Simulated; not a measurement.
# AlN (F-43m): energy less the reference against strain, fitted and tested on a withheld row

System: AlN (F-43m), 1 N and 1 Al in the cell. From the study “AlN (F-43m) under biaxial strain in the (111) plane”.

Method: DFT LDA, scalar-relativistic, plane waves, PAW; PAW set soft_1. Settings shared by all rows: cutoff 420 eV. The PAW files were made for PBE; the program adapts parts of them to the functional of the run, but their partial waves stay those of PBE, an approximation that was not tested in this session. Only the zone centre was solved, so an instability at another wavevector cannot show here.

Stress is positive in compression; energies are extrapolated to zero smearing, and E0 is that at rest; the axis is the normal of the plane; the edges not held and the atoms are relaxed in each cell.

Computed values, one withheld:

```
strain (%)  energy less the reference (meV/atom)
        -4                                 56.90
        -3                                 31.38
        -2                                 13.68
        -1                                  3.35
         0                                  0.00
         1                                  3.21
         2                                     ?
         3                                 27.76
         4                                 48.31
```

Choose a law, fit it, and give the withheld energy less the reference (strain = 2 %).

**Law.** Counted from rest, the energy starts with the square of the strain, and a cubic term holds the first anharmonic part. In symbols, E = c2 x² + c3 x³, x in %, with energy less the reference in meV/atom.

**Fit.** Least squares on 7 rows gives c2 = 3.2872 and c3 = -0.067094.

```
strain (%)  computed     fit  computed − fit
        -4     56.90  56.889           0.011
        -3     31.38  31.396          -0.016
        -2     13.68  13.686          -0.006
        -1      3.35   3.354          -0.004
         1      3.21   3.220          -0.010
         3     27.76  27.773          -0.013
         4     48.31  48.301           0.009
```

The cubic term is negative, so stretching costs less than compression of the same size.

**Prediction.** At strain = 2 % the law predicts 12.612 meV/atom. The computed value is 12.60 meV/atom, 0.012 below the prediction. The row lies between fitted rows, so this is an interpolation. The miss is about equal to the rms residual of the fit, 0.011.

Wall times in the study that this comes from, which may hold more runs than are used here (LDA, AlN, 2 atoms, cutoff 420 eV), all on 4 threads of Intel Xeon Platinum 8559C (Emerald Rapids), shared host:

| run | k-mesh | runs | wall time |
| --- | --- | --- | --- |
| cell relaxation | 10×10×10 | 1 | 0.99 s |
| cell relaxation | 12×12×12 | 9 | 1.1 to 4.9 s each |
| DFPT phonons | 12×12×12 | 9 | 3.4 to 6.6 s each |

[Logs are printed without paths, hosts, clocks, repeated set-up lines and the standing remarks that a program may print on its own settings, such as how far it seeks lower states.]

[Hosts, paths, dates, database ids (printed as entryN), source tags and the programs' standing remarks are cut or masked in the printed files.]
